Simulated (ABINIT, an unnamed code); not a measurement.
# CsHgF3 (Pm-3m): changed settings of a GW run in ABINIT

What do changed inputs do to GW on CsHgF3 (Pm-3m)?

Main program and level: ABINIT 10.8.3; LDA and many-body steps on it, plane waves.

## (1) Starting point

It takes space group Pm-3m (No. 221, cubic). The conventional cell has a = 4.570 Å, b = 4.570 Å, c = 4.570 Å, α = 90.00°, β = 90.00°, γ = 90.00°. Cs has 12 F at 3.23 Å nearest. Hg has 6 F at 2.29 Å nearest. Nearest to F lie 2 Hg at 2.29 Å and 4 Cs at 3.23 Å. Farther neighbours and most contacts between anions are not listed.

The cell and positions come from the Crystallography Open Database and are kept as given unless a step says otherwise. Spin-orbit coupling is left out unless a step names it.

## (2) Screening, 2×2×2 mesh, 88 bands, screening to 114.3 eV

This step: ABINIT 10.8.3; RPA screening on LDA, plane waves, norm-conserving pseudopotentials.

The RPA dielectric matrix is built and inverted for each q.

run.abi reads:

```
acell 3*1.0 Angstrom
rprim 
  4.570000000000 0.000000000000 0.000000000000
  0.000000000000 4.570000000000 0.000000000000
  0.000000000000 0.000000000000 4.570000000000
ntypat 3
znucl 55 80 9
natom 5
typat 1 2 3 3 3
xred 
  0.000000000000 0.000000000000 0.000000000000
  0.500000000000 0.500000000000 0.500000000000
  0.000000000000 0.500000000000 0.500000000000
  0.500000000000 0.000000000000 0.500000000000
  0.500000000000 0.500000000000 0.000000000000
pp_dirpath "pseudos"
pseudos "Cs.upf, Hg.upf, F.upf"
ecut 36
ngkpt 2 2 2
nshiftk 1
shiftk 0 0 0
kptopt 1
chksymbreak 0
istwfk *1
occopt 1
irdwfk 1
optdriver 3
nband 88
ecuteps 4.2
inclvkb 2
awtr 1
symchi 1
indata_prefix "in"
outdata_prefix "out"
tmpdata_prefix "tmp"
```

Launch:

```
$ OMP_NUM_THREADS=1 mpirun -n 4 abinit run.abi > log
```

What it wrote:

```text
.Version 10.8.3 of ABINIT. v10.8.2 released Aug 2026.

 Symmetries : space group Pm -3 m (#221); Bravais cP (primitive cubic)
[... echo of the input left out ...]
== DATASET  1 ==================================================================
-   mpi_nproc: 4, omp_nthreads: 1 (-1 if OMP is not activated)

--- !DatasetInfo
iteration_state: {dtset: 1, }
dimensions: {natom: 5, nkpt: 4, mband: 88, nsppol: 1, nspinor: 1, nspden: 1, mpw: 6704, }
cutoff_energies: {ecut:  36.0, pawecutdg:  -1.0, }
electrons: {nelect:   5.00000000E+01, charge:   0.00000000E+00, occopt:   1.00000000E+00, tsmear:   1.00000000E-02, }

 SCREENING: Calculation of the susceptibility and dielectric matrices

 Based on a program developped by R.W. Godby, V. Olevano, G. Onida, and L. Reining.
 Incorporated in ABINIT by V. Olevano, G.-M. Rignanese, and M. Torrent.
.Using double precision arithmetic ; gwpc =  8

[... cell and pseudopotentials left out ...]
--------------------------------------------------------------------------------

 ==== K-mesh for the wavefunctions ====
 Number of points in the irreducible wedge :     4
[... list of points left out ...]
 Together with 48 symmetry operations and time-reversal symmetry
 yields     8 points in the full Brillouin Zone.

 ==== Q-mesh for the screening function ====
 Number of points in the irreducible wedge :     4
[... list of points left out ...]
 Together with 48 symmetry operations and time-reversal symmetry
 yields     8 points in the full Brillouin Zone.

 setmesh: FFT mesh size selected  =    32x   32x   32
          total number of points  =        32768

 vcoul_init : cutoff-mode = AUXILIARY_FUNCTION
 q-points for optical limit:   1
     1)      0.000010    0.000020    0.000030

- screening: taking advantage of time-reversal symmetry
- Maximum band index for partially occupied states nbvw = 25
- Remaining bands to be divided among processors   nbcw = 63
- Number of bands treated by each node ~15

 Number of electrons calculated from density =   50.0000; Expected =   50.0000
 average of density, n =  0.077629
 r_s =    1.4542
 omega_plasma =   26.8762 [eV]

 calculating chi0 at frequencies [eV] :
  1    0.000000E+00    0.000000E+00
  2    0.000000E+00    2.687621E+01

--------------------------------------------------------------------------------
  q-point number  1        q = ( 0.000000, 0.000000, 0.000000) [r.l.u.]
--------------------------------------------------------------------------------
[... chi0 elements left out ...]
 For q-point:  0.000010 0.000020 0.000030
  dielectric constant =   3.3567
  dielectric constant without local fields =   3.6031

  Average fulfillment of the sum rule on Im[epsilon] for q-point    1 :     38.82  [%]
[... wings left out ...]
  q-point number  2        q = ( 0.500000, 0.000000, 0.000000) [r.l.u.]
--------------------------------------------------------------------------------
[... chi0 elements left out ...]
  Average fulfillment of the sum rule on Im[epsilon] for q-point    2 :     48.31  [%]

 [... 2 further q-points ...]
```

Run time: 16 s. Hardware: 4 MPI ranks of Arm Neoverse V1, shared host; peak memory 0.99 GiB; 63 s of CPU time.

This step gave:

| Item | Value |
| --- | --- |
| ε∞ with local fields, on this mesh, along the program's q direction | 3.357 |
| the same without local fields | 3.603 |
| plasma frequency | 26.88 eV |
| plane waves in the screening matrix | 251 |

Local fields lower ε∞ by 7 %. On a Γ-centred mesh this coarse the value itself is usually too large, while a short band sum pulls it down.

## (3) Base

The self-energy is evaluated for the states that the input lists, and the levels follow from it, in one-shot runs by the linearised quasiparticle equation.

This step: G0W0 on LDA, plane waves, norm-conserving pseudopotentials.

run.abi: that of step 2 with these lines changed.

```diff
@@ -26,8 +26,17 @@
 irdwfk 1
-optdriver 3
+optdriver 4
 nband 88
+gwcalctyp 0
+ecutsigx 36
+symsigma 1
+nkptgw 2
+kptgw 
+  0.5000000000 0.5000000000 0.0000000000
+  0.0000000000 0.0000000000 0.0000000000
+bdgw 
+  23 27
+  23 28
 ecuteps 4.2
-inclvkb 2
-awtr 1
-symchi 1
+irdscr 1
+ppmodel 1
 indata_prefix "in"
```

What it wrote:

```text
.Version 10.8.3 of ABINIT. v10.8.2 released Aug 2026.

 Symmetries : space group Pm -3 m (#221); Bravais cP (primitive cubic)
[... echo of the input left out ...]
== DATASET  1 ==================================================================
-   mpi_nproc: 4, omp_nthreads: 1 (-1 if OMP is not activated)

--- !DatasetInfo
iteration_state: {dtset: 1, }
dimensions: {natom: 5, nkpt: 4, mband: 88, nsppol: 1, nspinor: 1, nspden: 1, mpw: 6704, }
cutoff_energies: {ecut:  36.0, pawecutdg:  -1.0, }
electrons: {nelect:   5.00000000E+01, charge:   0.00000000E+00, occopt:   1.00000000E+00, tsmear:   1.00000000E-02, }

 SIGMA: Calculation of the GW corrections

 Based on a program developped by R.W. Godby, V. Olevano, G. Onida, and L. Reining.
 Incorporated in ABINIT by V. Olevano, G.-M. Rignanese, and M. Torrent.
.Using double precision arithmetic ; gwpc =  8

[... cell and pseudopotentials left out ...]
--------------------------------------------------------------------------------

 ==== K-mesh for the wavefunctions ====
 Number of points in the irreducible wedge :     4
[... list of points left out ...]
 Together with 48 symmetry operations and time-reversal symmetry
 yields     8 points in the full Brillouin Zone.

 ==== Q-mesh for screening function ====
 Number of points in the irreducible wedge :     4
[... list of points left out ...]
 Together with 48 symmetry operations and time-reversal symmetry
 yields     8 points in the full Brillouin Zone.

 vcoul_init : cutoff-mode = AUXILIARY_FUNCTION
 q-points for optical limit:   1
     1)      0.000010    0.000020    0.000030
 setmesh: FFT mesh size selected  =    48x   48x   48
          total number of points  =       110592

 Number of electrons calculated from density =   50.0000; Expected =   50.0000
 average of density, n =  0.077629
 r_s =    1.4542
 omega_plasma =   26.8762 [eV]

 === KS Band Gaps ===
  >>>> For spin  1
   Minimum direct gap =   2.5823 [eV], located at k-point      :   0.0000  0.0000  0.0000
   Fundamental gap    =   0.4452 [eV], Top of valence bands at :   0.5000  0.5000  0.5000
                                       Bottom of conduction at :   0.0000  0.0000  0.0000
 SIGMA fundamental parameters:
 PLASMON POLE MODEL  1
 number of plane-waves for SigmaX                 6667
 number of plane-waves for SigmaC and W            251
 number of plane-waves for wavefunctions          6667
 number of bands                                    88
 number of independent spin polarizations            1
 number of spinorial components                      1
 number of k-points in IBZ                           4
 number of q-points in IBZ                           4
 number of symmetry operations                      48
 number of k-points in BZ                            8
 number of q-points in BZ                            8
 number of frequencies for dSigma/dE                 9
 frequency step for dSigma/dE [eV]                0.25
 number of omega for Sigma on real axis              0
 max omega for Sigma on real axis  [eV]           0.00
 zcut for avoiding poles [eV]                     0.10

 EPSILON^-1 parameters (SCR file):
 dimension of the eps^-1 matrix on file            251
 dimension of the eps^-1 matrix used               251
 number of plane-waves for wavefunctions          6667
 number of bands                                    88
 number of q-points in IBZ                           4
 number of frequencies                               2
 number of real frequencies                          1
 number of imag frequencies                          1

 matrix elements of self-energy operator (all in [eV])

 Perturbative Calculation

--- !SelfEnergy_ee
iteration_state: {dtset: 1, }
kpoint     : [   0.500,    0.500,    0.000, ]
spin       : 1
KS_gap     :    4.095
QP_gap     :    6.295
Delta_QP_KS:    2.199
data: !SigmaeeData |
     Band     E0 <VxcDFT>   SigX SigC(E0)      Z dSigC/dE  Sig(E)    E-E0       E
       23   0.449 -22.195 -29.534   6.158   0.768  -0.302 -23.101  -0.906  -0.457
       24   0.449 -22.195 -29.534   6.158   0.768  -0.302 -23.101  -0.906  -0.457
       25   2.484 -24.708 -29.992   4.885   0.791  -0.264 -25.024  -0.316   2.168
       26   6.579 -18.573 -13.877  -2.363   0.808  -0.238 -16.689   1.883   8.463
       27  10.255 -10.770  -5.905  -2.911   0.854  -0.171  -9.101   1.669  11.925

--- !SelfEnergy_ee
iteration_state: {dtset: 1, }
kpoint     : [   0.000,    0.000,    0.000, ]
spin       : 1
KS_gap     :    2.582
QP_gap     :    5.122
Delta_QP_KS:    2.540
data: !SigmaeeData |
     Band     E0 <VxcDFT>   SigX SigC(E0)      Z dSigC/dE  Sig(E)    E-E0       E
       23   0.347 -21.417 -28.704   6.066   0.761  -0.314 -22.346  -0.929  -0.582
       24   0.347 -21.417 -28.704   6.066   0.761  -0.314 -22.346  -0.929  -0.582
       25   0.347 -21.417 -28.704   6.066   0.761  -0.314 -22.346  -0.929  -0.582
       26   2.929 -13.755  -9.034  -2.807   0.841  -0.188 -12.144   1.610   4.540
       27   8.932  -8.337  -3.578  -3.094   0.868  -0.152  -6.892   1.445  10.378
       28   8.932  -8.337  -3.578  -3.094   0.868  -0.152  -6.892   1.445  10.378

== END DATASET(S) ==============================================================
================================================================================

 -outvars: echo values of variables after computation  --------
           etotal      0.0000000000E+00
            nband          88
             nkpt           4
          spgroup         221
 [... the other variables as echoed above ...]

 Calculation completed.
```

Run time: 8.4 s. Hardware: 4 MPI ranks; peak memory 0.81 GiB; 33 s of CPU time.

This step gave:

```yaml
g0w0_gap_on_the_points_computed: 2.372 eV
starting_gap_on_the_mesh: 0.4452 eV
k_of_the_valence_top: 0.5, 0.5, 0
k_of_the_conduction_bottom: 0, 0, 0
z_at_the_valence_top: 0.791
z_at_the_conduction_bottom: 0.841
least_direct_g0w0_gap_on_the_computed_points: 5.122 eV
```

The gap on the mesh goes from 0.45 eV to 2.37 eV, a correction of +1.93 eV.

## (4) Scissors in G

run.abi: that of step 3 with these lines changed.

```diff
@@ -41,2 +41,3 @@
 ppmodel 1
+mbpt_sciss 1.0 eV
 indata_prefix "in"
```

What it wrote:

```text
.Version 10.8.3 of ABINIT. v10.8.2 released Aug 2026.

 Symmetries : space group Pm -3 m (#221); Bravais cP (primitive cubic)
[... echo of the input left out ...]
== DATASET  1 ==================================================================
-   mpi_nproc: 4, omp_nthreads: 1 (-1 if OMP is not activated)

--- !DatasetInfo
iteration_state: {dtset: 1, }
dimensions: {natom: 5, nkpt: 4, mband: 88, nsppol: 1, nspinor: 1, nspden: 1, mpw: 6704, }
cutoff_energies: {ecut:  36.0, pawecutdg:  -1.0, }
electrons: {nelect:   5.00000000E+01, charge:   0.00000000E+00, occopt:   1.00000000E+00, tsmear:   1.00000000E-02, }

 SIGMA: Calculation of the GW corrections

 Based on a program developped by R.W. Godby, V. Olevano, G. Onida, and L. Reining.
 Incorporated in ABINIT by V. Olevano, G.-M. Rignanese, and M. Torrent.
.Using double precision arithmetic ; gwpc =  8

[... cell and pseudopotentials left out ...]
--------------------------------------------------------------------------------

 ==== K-mesh for the wavefunctions ====
 Number of points in the irreducible wedge :     4
[... list of points left out ...]
 Together with 48 symmetry operations and time-reversal symmetry
 yields     8 points in the full Brillouin Zone.

 ==== Q-mesh for screening function ====
 Number of points in the irreducible wedge :     4
[... list of points left out ...]
 Together with 48 symmetry operations and time-reversal symmetry
 yields     8 points in the full Brillouin Zone.

 vcoul_init : cutoff-mode = AUXILIARY_FUNCTION
 q-points for optical limit:   1
     1)      0.000010    0.000020    0.000030
 setmesh: FFT mesh size selected  =    48x   48x   48
          total number of points  =       110592

 Number of electrons calculated from density =   50.0000; Expected =   50.0000
[...]
max omega for Sigma on real axis  [eV]           0.00
 zcut for avoiding poles [eV]                     0.10
 scissor energy [eV]                              1.00

 EPSILON^-1 parameters (SCR file):
 dimension of the eps^-1 matrix on file            251
 dimension of the eps^-1 matrix used               251
 number of plane-waves for wavefunctions          6667
 number of bands                                    88
 number of q-points in IBZ                           4
 number of frequencies                               2
 number of real frequencies                          1
 number of imag frequencies                          1

 matrix elements of self-energy operator (all in [eV])

 Perturbative Calculation

--- !SelfEnergy_ee
iteration_state: {dtset: 1, }
kpoint     : [   0.500,    0.500,    0.000, ]
spin       : 1
KS_gap     :    4.095
QP_gap     :    6.417
Delta_QP_KS:    2.321
data: !SigmaeeData |
     Band     E0 <VxcDFT>   SigX SigC(E0)      Z dSigC/dE  Sig(E)    E-E0       E
       23   0.449 -22.195 -29.534   6.174   0.768  -0.302 -23.090  -0.895  -0.446
       24   0.449 -22.195 -29.534   6.174   0.768  -0.302 -23.090  -0.895  -0.446
       25   2.484 -24.708 -29.992   4.918   0.792  -0.262 -24.998  -0.290   2.194
[...]
--- !SelfEnergy_ee
iteration_state: {dtset: 1, }
kpoint     : [   0.000,    0.000,    0.000, ]
spin       : 1
KS_gap     :    2.582
QP_gap     :    5.235
Delta_QP_KS:    2.652
data: !SigmaeeData |
     Band     E0 <VxcDFT>   SigX SigC(E0)      Z dSigC/dE  Sig(E)    E-E0       E
[...]
27   8.932  -8.337  -3.578  -3.106   0.869  -0.151  -6.770   1.567  10.499
       28   8.932  -8.337  -3.578  -3.106   0.869  -0.151  -6.770   1.567  10.499

== END DATASET(S) ==============================================================
================================================================================

 -outvars: echo values of variables after computation  --------
           etotal      0.0000000000E+00
            nband          88
             nkpt           4
          spgroup         221
 [... the other variables as echoed above ...]

 Calculation completed.
```

The job ended after 8.3 s (4 MPI ranks; peak memory 0.81 GiB; 33 s of CPU time).

This step gave:

| Quantity | Value |
| --- | --- |
| G0W0 gap on the points computed | 2.472 eV |
| starting gap on the mesh | 0.4452 eV |
| k of the valence top | 0.5, 0.5, 0 |
| k of the conduction bottom | 0, 0, 0 |
| Z at the valence top | 0.792 |
| Z at the conduction bottom | 0.844 |
| least direct G0W0 gap on the computed points | 5.234 eV |

[end of part 1 of 2]

[Paths, hosts, dates, memory and timing lines, banners, echoed tables and standing remarks are left out of the program output.]

[Logs are printed without paths, hosts, clocks, repeated set-up lines and the standing remarks that a program may print on its own settings, such as how far it seeks lower states.]

[Runs of the session that timed out or met a known fault of the program may be left out.]

[Hosts, paths, dates, database ids (printed as entryN), source tags and the programs' standing remarks are cut or masked in the printed files.]

[G0W0 gaps are taken among the corrected bands and points alone; a level outside them can change the order at an edge.]

[Where the unnamed code stands beside ABINIT at settings called matched, ABINIT's density can come from a denser mesh and the files from another edition; pairs whose starting gaps differed by over 0.03 eV were left out, so agreement reads better than it is.]
